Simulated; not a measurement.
# ThTi2O6 (C2/m): V_O (site 1), q = −1, part 2 of 2

Aim: the structure, spin and electronic states of V_O (site 1) in ThTi2O6 (C2/m) with charge −1. The model is a cell of 36 host atoms with 1 O taken out.

Plane-wave PAW DFT, r2SCAN; relaxation and single points of a defect supercell at fixed charge in a uniform background.

So far: Set-up; Relaxing the atoms, r2SCAN.

### 3. Single point on the relaxed structure

Level of this step: plane-wave PAW DFT, r2SCAN; single point of a charged defect supercell on the structure relaxed with r2SCAN.

The relaxed structure is kept and the sampling changed to a 2×2×2 shifted mesh. This run also reports how far each state near the gap is spread, and the spin density at the nuclei.

The sampling is now a 2×2×2 shifted mesh.

Contents of qm1_M1.point/input.yaml:

```yaml
crystal:
  checkpoint: "../qm1_M1.relax.run"
  host: checkpoint
total_charge: -1
basis:
  ecutwfc: 500
  xc_grid: 2
hamiltonian:
  xc: r2scan
kpoints:
  mp_grid: { grid: [2, 2, 2], shift: [0.5, 0.5, 0.5] }
magnetization:
  spin_polarized: true
  initial_magnetization: 1
  spin_locking: { lock_magnetization: hard }
scf:
  occupations: { method: fermi_dirac, width: 0.01 }
  max_iter: 60
output:
  forces: true
  eigenvalues: true
  charged_corrections:
    epsilon: [[5.55, 0.0, 0.29], [0.0, 5.68, 0.0], [0.29, 0.0, 5.39]]
    static_epsilon: [[24.63, 0.0, 6.23], [0.0, 40.56, 0.0], [6.23, 0.0, 27.9]]
    defect_position: [0.332127, 0.355804, 0.667873]
  eigenstates: { localisation: true }
  populations: true
  efg: {}
checkpoint:
  read: "../qm1_M1.relax.run"
  write: "../qm1_M1.point.run"
  compress: false
  write_wavefunctions: false
  write_every: 100000
```

Launch:

```console
$ dft run input.yaml --threads 4 --pin off --max-ram 7536MiB --backend cpu --events-out ev --progress --plain --runs-dir out
```

Numbers of over 12 decimals in the logs are rounded to 6 here.

What it wrote:

```text
[...]
crystal.checkpoint: the structure is that of <dir>, a `relax` run, at its step 8: its result, under r2scan at a charge of -1 e; 35 atoms read, 0 with a starting moment; crystal.structure_sha256 for this input is
Th: projections on atomic orbitals take those of the free atom [Xe 4f14 5d10] 5f0 6s2 6p6 6d2 7s2, of charge +0.00 (hamiltonian.pseudopotentials.projection_atoms); [...]
Th: output.efg is read without spin–orbit coupling, which moves field gradients at and beside such atoms by some per cent and up to a factor of two; PAW files take it under magnetization.noncollinear and magnetization.spin_orbit
[...]
Crystal: 35 atoms, lattice volume = 464.043 Å³
Basis set: ecut = 500 eV, 11805 PW (Γ), exchange–correlation on 120×144×160 points (8 copies of the dense FFT grid, shifted against one another)
Bands: 177, of which v1, the nominal top of the filled ones, is band 142 counted from 1 (141 counted from 0)
Symmetry: 1 space group operations
[...]
k-points: 4 of 8 (time reversal used)
[...]
Stability of the state it starts from, as read at its close in the collinear treatment: not read, because the mixer in use, unlike msr1, does not test its closes by its own steps (another_mixer); its run was given moments
Starting moments: Σ|m| = 1 μB on 35 of 35 sites; this step starts from the density that it was given
[...]
SCF iter  42: F=-86143.510399 eV  HF=-86143.510399 eV  |F-HF|=1.86e-9  |Δ(HF+E_count)|=   1.38e-8  Δρ=2.70e-7 (↑2.70e-7 ↓2.64e-7)  dr2=6.10e-10  dr2_τ=1.29e-11  dr2_m=1.01e-10  M=1.000 μB ∫|m|=1.450 μB  ethr=1.42e-12  ⟨swp⟩=4.9  Hψ=3794  notcnv=0
SCF 1 converged in 42 iterations: F = -86143.510399 eV  dr2 = 6.10e-10
[...]
at 5 of the mixer's solves, the last at iteration 21, it left a direction of its history that read negative out of its fit and stepped the other way along it
this state was not tested for a lower state beside it, because the mixer in use, unlike msr1, does not test its closes by its own steps (another_mixer; see scf.mixing.algorithm and scf.lower_state_search)
SCF converged after 42 iterations
Magnetization: 1.0000 μB (142.0000 up, 141.0000 down)
Absolute magnetization: 1.4791 μB (∫|ρ↑−ρ↓|, with the PAW one-centre terms)
[...]
Per-site moments (μB) at R_I (Å): [(0.00267379, 0.958954), (0.00105942, 0.954470), (0.000702799, 0.954415), [... 32 left out ...]
Free energy (F): -86143.510399 eV
[...]
Internal energy: -86143.506156 eV  (E = F + TS)
E sigma→0 (E₀):  -86143.508277 eV
Entropy (-TS):   -0.004243 eV (-0.121 meV/atom)
Fermi energy:    11.529715 (↑ 11.529715, ↓ 11.296936) eV
[...]
--- Forces (eV/Å), atoms counted from 1 ---
  atom   1  Th    -0.04515617     0.00172283     0.07583933
  atom   2  Th    -0.07951126     0.00238101    -0.04922498
  [... 1 atom left out ...]
  atom   4  Th    -0.20211881     0.00241432     0.00544548
  [... 1 atom left out ...]
  atom   6  Ti     0.17311896     0.00118035    -0.05907652
  [... 3 atoms left out ...]
  atom  10  Ti    -0.23094374     0.00138127     0.06236772
  [... 2 atoms left out ...]
  atom  13  O     -0.20902793    -0.16021210     0.01819595
  atom  14  O      0.18712836     0.00058516    -0.01477865
  [... 1 atom left out ...]
  atom  16  O     -0.20919299     0.15734604     0.01733164
  atom  17  O      0.28719198     0.04447370    -0.08852799
  [... 2 atoms left out ...]
  atom  20  O      0.28758471    -0.03967244    -0.08408066
  [... 1 atom left out ...]
  atom  22  O      0.15572883     0.00026948     0.02941125
  [... 3 atoms left out ...]
  atom  26  O     -0.28315566    -0.00089155    -0.03421158
  [... 9 atoms left out ...]
  max |Σ_I F_I| component: 1.79e-3 eV/Å
--- PAW observables at the nuclei: V_zz in 10²¹ V/m², potentials from the cell's mean, atoms counted from 1 ---
  [... 6 lines on atoms farther from the defect left out ...]
  atom   4  Th V_zz =   -59.451015   η = 0.6045   by run symmetry: allowed
            electrostatic potential = -20413.631397 V   contact ρ = 31061908.946845 e/Å³   contact ρ_s (e/Å³): all electrons +0.166477, valence +0.292960
  [... 2 lines on atoms farther from the defect left out ...]
  atom   6  Ti V_zz =    -7.945837   η = 0.3107   by run symmetry: allowed
[...]
atom  10  Ti V_zz =    -2.427143   η = 0.4586   by run symmetry: allowed
[...]
atom  13  O  V_zz =    +2.025404   η = 0.5332   by run symmetry: allowed
[...]
atom  14  O  V_zz =    -1.895093   η = 0.4031   by run symmetry: allowed
[...]
atom  16  O  V_zz =    +2.021155   η = 0.5348   by run symmetry: allowed
[...]
atom  17  O  V_zz =    +1.664351   η = 0.2311   by run symmetry: allowed
[...]
atom  20  O  V_zz =    +1.658175   η = 0.2240   by run symmetry: allowed
[...]
atom  22  O  V_zz =    +2.900437   η = 0.0946   by run symmetry: allowed
[...]
atom  26  O  V_zz =    -0.795361   η = 0.3526   by run symmetry: allowed
[...]
F Makov-Payne    = n/a  (the rows are of the electrons' constant alone; dft place-levels tells what screens the charge)
[...]
--- Band table (eV; the first three rows and the last of 8) ---
[...]
[... further k-points left out ...]
--- Löwdin populations: 35 sites ---
  site symbol       q [e]    m [muB]
     0     Th     10.8063     0.0064
     1     Th     10.8016     0.0029
  [... 1 atom left out ...]
     3     Th     10.9086     0.0094
  [... 1 atom left out ...]
     5     Ti     10.8679     0.0154
  [... 3 atoms left out ...]
     9     Ti     10.7299     0.0944
  [... 2 atoms left out ...]
    12      O      6.7451     0.0008
    13      O      6.7435    -0.0051
  [... 1 atom left out ...]
    15      O      6.7451    -0.0023
    16      O      6.7464    -0.0040
  [... 2 atoms left out ...]
    19      O      6.7463    -0.0074
  [... 1 atom left out ...]
    21      O      6.6294    -0.0005
  [... 3 atoms left out ...]
    25      O      6.6520    -0.0033
  [... 9 atoms left out ...]
  spilling = 0.003584 (of n_electrons = 283.000000)
```

Elapsed: 6.3 min, on 4 threads of Arm Neoverse V1, shared host; peak memory 2.8 GiB; 24 min of CPU time.

Reading the cycles: dr2 is the Hartree energy of the density residual (eV), the measure of convergence; HF is the Harris–Foulkes estimate of the energy, which meets the free energy F at convergence.

Under r2SCAN at a 2×2×2 shifted mesh the largest force component on this structure is 0.31 eV/Å, so it isn't at rest in these settings.

States next to the filling edge at the first k-point, on the run's own zero (eigenstates.tsv). The participation number counts the atoms that a state is spread over, of 35; bands count from 0.

```tsv
spin	band	energy (eV)	occupation	participation	largest share on	share
down	135	7.558	1.00	20.0	O17	0.11
down	136	7.608	1.00	22.3	O35	0.09
down	137	7.646	1.00	20.1	O32	0.09
down	138	7.694	1.00	23.2	O28	0.07
down	139	7.844	1.00	15.0	O21	0.12
down	140	10.811	1.00	4.4	Ti6	0.41
down	141	11.761	0.00	7.0	Ti10	0.23
down	142	11.856	0.00	4.3	Ti7	0.44
down	143	12.067	0.00	9.2	Ti11	0.18
down	144	12.086	0.00	9.3	Ti5	0.20
down	145	12.117	0.00	10.7	Ti7	0.17
up	136	7.609	1.00	22.6	O35	0.08
up	137	7.650	1.00	20.3	O32	0.09
up	138	7.697	1.00	23.0	O28	0.07
up	139	7.841	1.00	15.6	O21	0.11
up	140	10.798	1.00	4.6	Ti6	0.40
up	141	11.502	0.94	10.1	Ti9	0.16
up	142	11.549	0.12	8.4	Ti11	0.24
up	143	11.769	0.00	4.5	Ti7	0.43
up	144	11.875	0.00	8.0	Ti5	0.21
up	145	11.929	0.00	8.2	Ti5	0.22
up	146	12.012	0.00	10.7	Ti7	0.17
```

Valence electrons by atom (Löwdin), nearest atoms first, with the excess over far atoms of the same element, which can also hold differences between inequivalent host sites (the log counts sites from 0):

```tsv
atom	distance from the centre (Å)	electrons	excess
Ti6	1.85	10.868	0.255
Ti10	2.09	10.730	0.117
Th4	2.25	10.909	0.105
O26	2.43	6.652	-0.008
O14	2.54	6.744	0.084
O22	2.54	6.629	-0.031
O20	2.96	6.746	0.086
O17	2.96	6.746	0.086
```

The largest moments in the atoms' spheres: Ti9 0.16, Ti12 0.16, Ti5 0.11, Ti8 0.11, Ti11 0.07, Ti10 0.06 μB.

Isotropic hyperfine couplings from the contact spin densities (Fermi contact term with core polarisation, no dipolar part), the largest:

```tsv
atom	isotope	distance from the centre (Å)	contact spin density (e/Å³)	A (MHz)
Ti9	47Ti	4.77	-0.246	9.2
Ti12	47Ti	4.78	-0.242	9.1
Ti5	47Ti	3.68	-0.178	6.7
Ti8	47Ti	3.68	-0.171	6.4
Ti11	47Ti	4.36	-0.110	4.1
Th4	229Th	2.25	0.166	3.6
O18	17O	3.97	-0.0376	3.4
Ti10	47Ti	2.09	-0.0845	3.2
Th1	229Th	4.46	-0.127	-2.7
O25	17O	4.91	-0.0278	2.5
```

### 4. Summary of results

```
charge                                                                 : −1
total moment                                                           : 1.00 μB, locked in the input
energy gained in the first finished relaxation of this state as set up : 0.92 eV, from the randomly displaced start
largest displacement from the ideal sites                              : 0.29 Å
atoms nearest to the centre                                            : Ti 1.85, Ti 2.09, Th 2.25, O 2.43, O 2.54, O 2.54 Å
states at the filling edge                                             : filled in part
largest moment in an atom's sphere                                     : 0.16 μB on Ti9; 1 other comes within a tenth of that
```

**Reading.** At charge −1 the cell relaxes by 0.92 eV from its start (a figure that depends in part on that start) in its first finished relaxation; after the last one (r2SCAN) atoms stand up to 0.29 Å from the ideal sites. The energy fell by 0.919 eV from the randomly displaced start; against the sites as typed, O22 ends farthest off, by 0.29 Å, once the mean shift is taken out. Under r2SCAN at a 2×2×2 shifted mesh, some levels at the filling edge are filled in part, under a smearing of 0.01 eV. Limits: the images are only 7.6 Å apart; r2SCAN makes the gap too small and tends to spread out bound carriers; spin–orbit coupling, which can matter with heavy atoms, is left out; force components of up to 0.31 eV/Å remain in a run at the final settings.

[Logs are printed without paths, hosts, clocks, repeated set-up lines and the standing remarks that a program may print on its own settings, such as how far it seeks lower states.]

[Hosts, paths, dates, database ids (printed as entryN), source tags and the programs' standing remarks are cut or masked in the printed files.]

[A defect's name tells the site on which it was built; relaxed atoms can leave that site.]

[For some hosts the program warned that the k-mesh of the response run may be too coarse for force constants and the static dielectric constant; such warnings are not shown here.]
